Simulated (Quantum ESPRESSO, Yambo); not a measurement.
# HfS2 (P-3m1): changed settings of a GW run in Yambo, part 2 of 2

Aim: change inputs of a GW run on HfS2 (P-3m1) and see what moves.

Yambo 5.3.0; PBE and many-body steps on it, plane waves. Known limits of the many-body steps: not at the basis limit; no spin-orbit coupling.

So far. Step 2 (Base): The gap on the mesh goes from 1.24 eV to 2.39 eV, a correction of +1.15 eV. Step 3 (Damping of G): Against G0W0 in Yambo (6×6×4 mesh, 130 bands, screening to 136.1 eV, Godby-Needs plasmon pole), the gap moves by +0.002 eV.

### 4. Exchange cutoff

Level of this step: G0W0 on PBE, plane waves, norm-conserving pseudopotentials (Yambo).

Input file gw7.in:

```
HF_and_locXC
gw0
dyson
ppa
em1d
rim_cut
RandQpts= 1000000
RandGvec= 1 RL
EXXRLvcs= 5 Ry
VXCRLvcs= 200 Ry
Chimod= "HARTREE"
% BndsRnXp
 1 | 130 |
%
NGsBlkXp= 10 Ry
% LongDrXp
 1 | 1 | 1 |
%
% GbndRnge
 1 | 130 |
%
DysSolver= "n"
ExtendOut
PPAPntXp= 27.21138 eV
% QPkrange
 1 | 1 | 11 | 14 |
 12 | 12 | 11 | 14 |
 4 | 4 | 11 | 14 |
%
```

Launch:

```sh
$ OMP_NUM_THREADS=1 mpirun -n 4 yambo -F gw7.in -J gw7,gw2_W -C gw7 > gw7.log
```

Log:

```text
 Yambo, version 5.3.0

 [02] CORE Variables Setup
 =========================

  [... cell, symmetries and grids as in the set-up ...]

  [02.05] Energies & Occupations
  ==============================

  [X] === General ===
  [X] Electronic Temperature                        :  0.000000  0.000000 [eV K]
  [X] Bosonic    Temperature                        :  0.000000  0.000000 [eV K]
  [X] Finite Temperature mode                       : no
  [X] El. density                                   :  0.34546E+24 [cm-3]
  [X] Fermi Level                                   :  6.681396 [eV]

  [X] === Gaps and Widths ===
  [X] Conduction Band Min                           :  1.239024 [eV]
  [X] Valence Band Max                              :  0.000000 [eV]
  [X] Filled Bands                                  :  12
  [X] Empty Bands                                   :   13  301
  [X] Direct Gap                                    :  1.999209 [eV]
  [X] Direct Gap localized at k                     :   4
  [X] Indirect Gap                                  :  1.239024 [eV]
  [X] Indirect Gap between kpts                     :   1  12
  [X] Last valence band width                       :  1.771871 [eV]
  [X] 1st conduction band width                     :  1.603841 [eV]

 [03] Transferred momenta grid and indexing
 ==========================================

 IBZ Q-points                                      :  24
 BZ  Q-points                                      :  144

 K/Q-points units:
 rlu = crystal or reduced units; cc = cartesian coordinates; iku = interal k-units

 Q [ 1]         [rlu]:  0.000000  0.000000  0.000000
 Q [ 2]         [rlu]:  0.000000  0.000000  0.250000
 Q [ 3]         [rlu]:  0.000000  0.000000 -0.500000
[...]
Q [ 8]         [rlu]: -0.47318E-17  0.33333      0.25000
 Q [ 9]         [rlu]: -0.47318E-17  0.33333     -0.50000
 Q [10]         [rlu]:  0.70977E-17 -0.50000       0.0000
     [... 12 further rows ...]
 Q [23]         [rlu]: -0.47318E-17  0.33333     -0.25000
 Q [24]         [rlu]: -0.166667  0.500000 -0.250000

 [04] Coloumb potential Random Integration (RIM)
 ===============================================

 Summary of Coulomb integrals for non-metallic bands |Q|[au] RIM/Bare

 Q [1] 0.100000E-4 0.986698 * Q [2] 0.137267 0.984519
 Q [4] 0.175808 1.089087 * Q [22] 0.223048 1.047053
 Q [5] 0.223048 1.047826 * Q [3] 0.274534 1.004025
[...]
Q [12] 0.594596 1.008929 * Q [19] 0.609016 1.009669
 Q [20] 0.624293 1.009117 * Q [21] 0.668034 1.007523

 [WARNING] [Xp] User bands 1-130 break level degeneracy

 [05] Dipoles
 ============

  [05.01] Setup: observables and procedures
  =========================================

 [06] Dynamic Dielectric Matrix (PPA)
 ====================================

   Sc/G bands                                       :    1  130
   Sc/G damping                                     :  0.100000 ev
   Sc bands terminator                              : no
   Sx RL components                                 :  111

   QP @ state[ 1 ] K range                          :  1  1
   QP @ state[ 1 ] b range                          :  11  14
   QP @ state[ 2 ] K range                          :   4   4
   QP @ state[ 2 ] b range                          :  11  14
   QP @ state[ 3 ] K range                          :  12  12
   QP @ state[ 3 ] b range                          :  11  14
   GF energies kind                                 : Perdew, Burke & Ernzerhof(X)+Perdew, Burke & Ernzerhof(C)
   GF WF`s kind                                     : Perdew, Burke & Ernzerhof(X)+Perdew, Burke & Ernzerhof(C)
   Xs energies kind                                 : Perdew, Burke & Ernzerhof(X)+Perdew, Burke & Ernzerhof(C)
   Xs WF`s kind                                     : Perdew, Burke & Ernzerhof(X)+Perdew, Burke & Ernzerhof(C)

 [11] Game Over & Game summary
```

Numbers from this step:

- G0W0 gap on the points computed: 2.799 eV
- starting gap on the mesh: 1.239 eV
- k of the valence top: 0, 0.1667, 0
- k of the conduction bottom: 0, -0.5, -0.5
- least direct G0W0 gap on the computed points: 3.728 eV
- Z at the valence top: 0.7785
- Z at the conduction bottom: 0.8005

### 5. Only filled bands in the screening

gw8.in, as its differences from gw7.in of step 4:

```diff
@@ -8,3 +8,3 @@
 RandGvec= 1 RL
-EXXRLvcs= 5 Ry
+EXXRLvcs= 50 Ry
 VXCRLvcs= 200 Ry
@@ -12,3 +12,3 @@
 % BndsRnXp
- 1 | 130 |
+ 1 | 12 |
 %
```

Launch:

```sh
$ OMP_NUM_THREADS=1 mpirun -n 4 yambo -F gw8.in -J gw8 -C gw8 > gw8.log
```

Log:

```text
 Yambo, version 5.3.0

 [02] CORE Variables Setup
 =========================

  [... cell, symmetries and grids as in the set-up ...]

  [02.05] Energies & Occupations
  ==============================

  [X] === General ===
  [X] Electronic Temperature                        :  0.000000  0.000000 [eV K]
  [X] Bosonic    Temperature                        :  0.000000  0.000000 [eV K]
  [X] Finite Temperature mode                       : no
  [X] El. density                                   :  0.34546E+24 [cm-3]
  [X] Fermi Level                                   :  6.681396 [eV]

  [X] === Gaps and Widths ===
  [X] Conduction Band Min                           :  1.239024 [eV]
  [X] Valence Band Max                              :  0.000000 [eV]
  [X] Filled Bands                                  :  12
  [X] Empty Bands                                   :   13  301
  [X] Direct Gap                                    :  1.999209 [eV]
  [X] Direct Gap localized at k                     :   4
  [X] Indirect Gap                                  :  1.239024 [eV]
  [X] Indirect Gap between kpts                     :   1  12
  [X] Last valence band width                       :  1.771871 [eV]
  [X] 1st conduction band width                     :  1.603841 [eV]

 [03] Transferred momenta grid and indexing
 ==========================================

 IBZ Q-points                                      :  24
 BZ  Q-points                                      :  144

 K/Q-points units:
 rlu = crystal or reduced units; cc = cartesian coordinates; iku = interal k-units

 Q [ 1]         [rlu]:  0.000000  0.000000  0.000000
 Q [ 2]         [rlu]:  0.000000  0.000000  0.250000
 Q [ 3]         [rlu]:  0.000000  0.000000 -0.500000
[...]
Local XC kind (lXC) : Perdew, Burke & Ernzerhof(X)+Perdew, Burke & Ernzerhof(C)
  Non-Local XC kind (nlXC) : Hartree-Fock

  Corrections @ K [1] :  [eV]
 <11|nlXC|11> = -16.03781  0.29651E-18 <11|lXC|11> = -13.66136 -0.37763E-15
 <12|nlXC|12> = -16.03778  0.61287E-17 <12|lXC|12> = -13.66136  0.20035E-21
 <13|nlXC|13> = -7.977599  0.20384E-19 <13|lXC|13> = -13.36044 -0.37763E-15
[...]
Corrections @ K [4] :  [eV]
[...]
Corrections @ K [12] :  [eV]
[...]
<13|nlXC|13> = -7.825391 -0.19987E-18 <13|lXC|13> = -12.31000  0.18882E-15
 <14|nlXC|14> = -7.973593  0.29950E-18 <14|lXC|14> = -14.60574  0.94407E-16

 [08] Dyson equation: Newton solver
 ==================================

  [08.01] G0W0 (W PPA)
  ====================

  [  GW  ] Bands range     :    1  130
  [GW/PPA] G damping       :  0.100000 [eV]

  QP @ state[ 1 ] K range:  1  1
  QP @ state[ 1 ] b range:  11  14
  QP @ state[ 2 ] K range:   4   4
  QP @ state[ 2 ] b range:  11  14
  QP @ state[ 3 ] K range:  12  12
  QP @ state[ 3 ] b range:  11  14

   Sc/G bands                                       :    1  130
   Sc/G damping                                     :  0.100000 ev
   Sc bands terminator                              : no
   Sx RL components                                 :  2815

   QP @ state[ 1 ] K range                          :  1  1
   QP @ state[ 1 ] b range                          :  11  14
   QP @ state[ 2 ] K range                          :   4   4
   QP @ state[ 2 ] b range                          :  11  14
   QP @ state[ 3 ] K range                          :  12  12
   QP @ state[ 3 ] b range                          :  11  14
   GF energies kind                                 : Perdew, Burke & Ernzerhof(X)+Perdew, Burke & Ernzerhof(C)
   GF WF`s kind                                     : Perdew, Burke & Ernzerhof(X)+Perdew, Burke & Ernzerhof(C)
   Xs energies kind                                 : Perdew, Burke & Ernzerhof(X)+Perdew, Burke & Ernzerhof(C)
   Xs WF`s kind                                     : Perdew, Burke & Ernzerhof(X)+Perdew, Burke & Ernzerhof(C)

 [11] Game Over & Game summary
```

The run ended normally, though the input holds a fault or crude settings.

The fault put into this input: only filled bands in the screening.

### 6. The runs together

| run | mesh | bands | screening cutoff (eV) | DFT gap (eV) | gap on the mesh (eV) | direct (eV) |
| --- | --- | --- | --- | --- | --- | --- |
| base | 6×6×4 | 130 | 136.1 | 1.239 | 2.389 | 3.290 |
| damping of G | 6×6×4 | 130 | 136.1 | 1.239 | 2.391 | 3.292 |
| exchange cutoff | 6×6×4 | 130 | 136.1 | 1.239 | 2.799 | 3.728 |

### 7. Results

- base: 2.389 eV
- damping of G: 2.391 eV
- exchange cutoff: 2.799 eV
- known limits: not at the basis limit; no spin-orbit coupling

What this shows: Damping of G: +0.002 eV against base (keys changed: GDamping). Exchange cutoff: +0.410 eV against base (keys changed: EXXRLvcs). Bands and cutoff are finite, so the gap is not at the basis limit. The miss can reach some tenths of an eV and take either sign; the mesh is an error of its own. In the G0W0 runs levels were corrected at 3 k points alone, so a gap called «on the mesh» is the least over those, and an edge elsewhere would be missed. The many-body steps are scalar-relativistic: spin-orbit coupling is not in them.

[Paths, hosts, dates, memory and timing lines, banners, echoed tables and standing remarks are left out of the program output.]

[Logs are printed without paths, hosts, clocks, repeated set-up lines and the standing remarks that a program may print on its own settings, such as how far it seeks lower states.]

[Runs of the session that timed out or met a known fault of the program may be left out.]

[Hosts, paths, dates, database ids (printed as entryN), source tags and the programs' standing remarks are cut or masked in the printed files.]

[This study's Quantum ESPRESSO runs used version 7.5.]
